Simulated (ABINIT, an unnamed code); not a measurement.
An input for ABINIT 10.8.3 (PbBrCl (P4/nmm)):

```
acell 3*1.0 Angstrom
rprim 
  4.703055000000 0.000000000000 0.000000000000
  0.000000000000 4.703055000000 0.000000000000
  0.000000000000 0.000000000000 7.902407000000
ntypat 3
znucl 82 35 17
natom 6
typat 1 1 2 2 3 3
xred 
  0.500000000000 0.000000000000 0.766938000000
  0.000000000000 0.500000000000 0.233062000000
  0.000000000000 0.500000000000 0.635174000000
  0.500000000000 0.000000000000 0.364826000000
  0.000000000000 0.000000000000 0.000000000000
  0.500000000000 0.500000000000 0.000000000000
pp_dirpath "pseudos"
pseudos "Pb.upf, Br.upf, Cl.upf"
ecut 24
ngkpt 2 2 1
nshiftk 1
shiftk 0 0 0
kptopt 1
chksymbreak 0
iscf -2
irdden 1
istwfk *1
nband 123
nbdbuf 10
tolwfr 1e-09
nstep 60
prtvol 0
indata_prefix "in"
outdata_prefix "out"
tmpdata_prefix "tmp"
```

```sh
OMP_NUM_THREADS=1 mpirun -n 4 abinit run.abi > log
```

How long will it take on 4 MPI ranks of Arm Neoverse V2, shared host, and how much memory?

It took 29 s; on shared hardware allow 14 s to 58 s. Peak host memory was 0.35 GiB.

[Paths, hosts, dates, memory and timing lines, banners, echoed tables and standing remarks are left out of the program output.]

[Logs are printed without paths, hosts, clocks, repeated set-up lines and the standing remarks that a program may print on its own settings, such as how far it seeks lower states.]

[Runs of the session that timed out or met a known fault of the program may be left out.]

[Hosts, paths, dates, database ids (printed as entryN), source tags and the programs' standing remarks are cut or masked in the printed files.]

[G0W0 gaps are taken among the corrected bands and points alone; a level outside them can change the order at an edge.]

[Where the unnamed code stands beside ABINIT at settings called matched, ABINIT's density can come from a denser mesh and the files from another edition; pairs whose starting gaps differed by over 0.03 eV were left out, so agreement reads better than it is.]
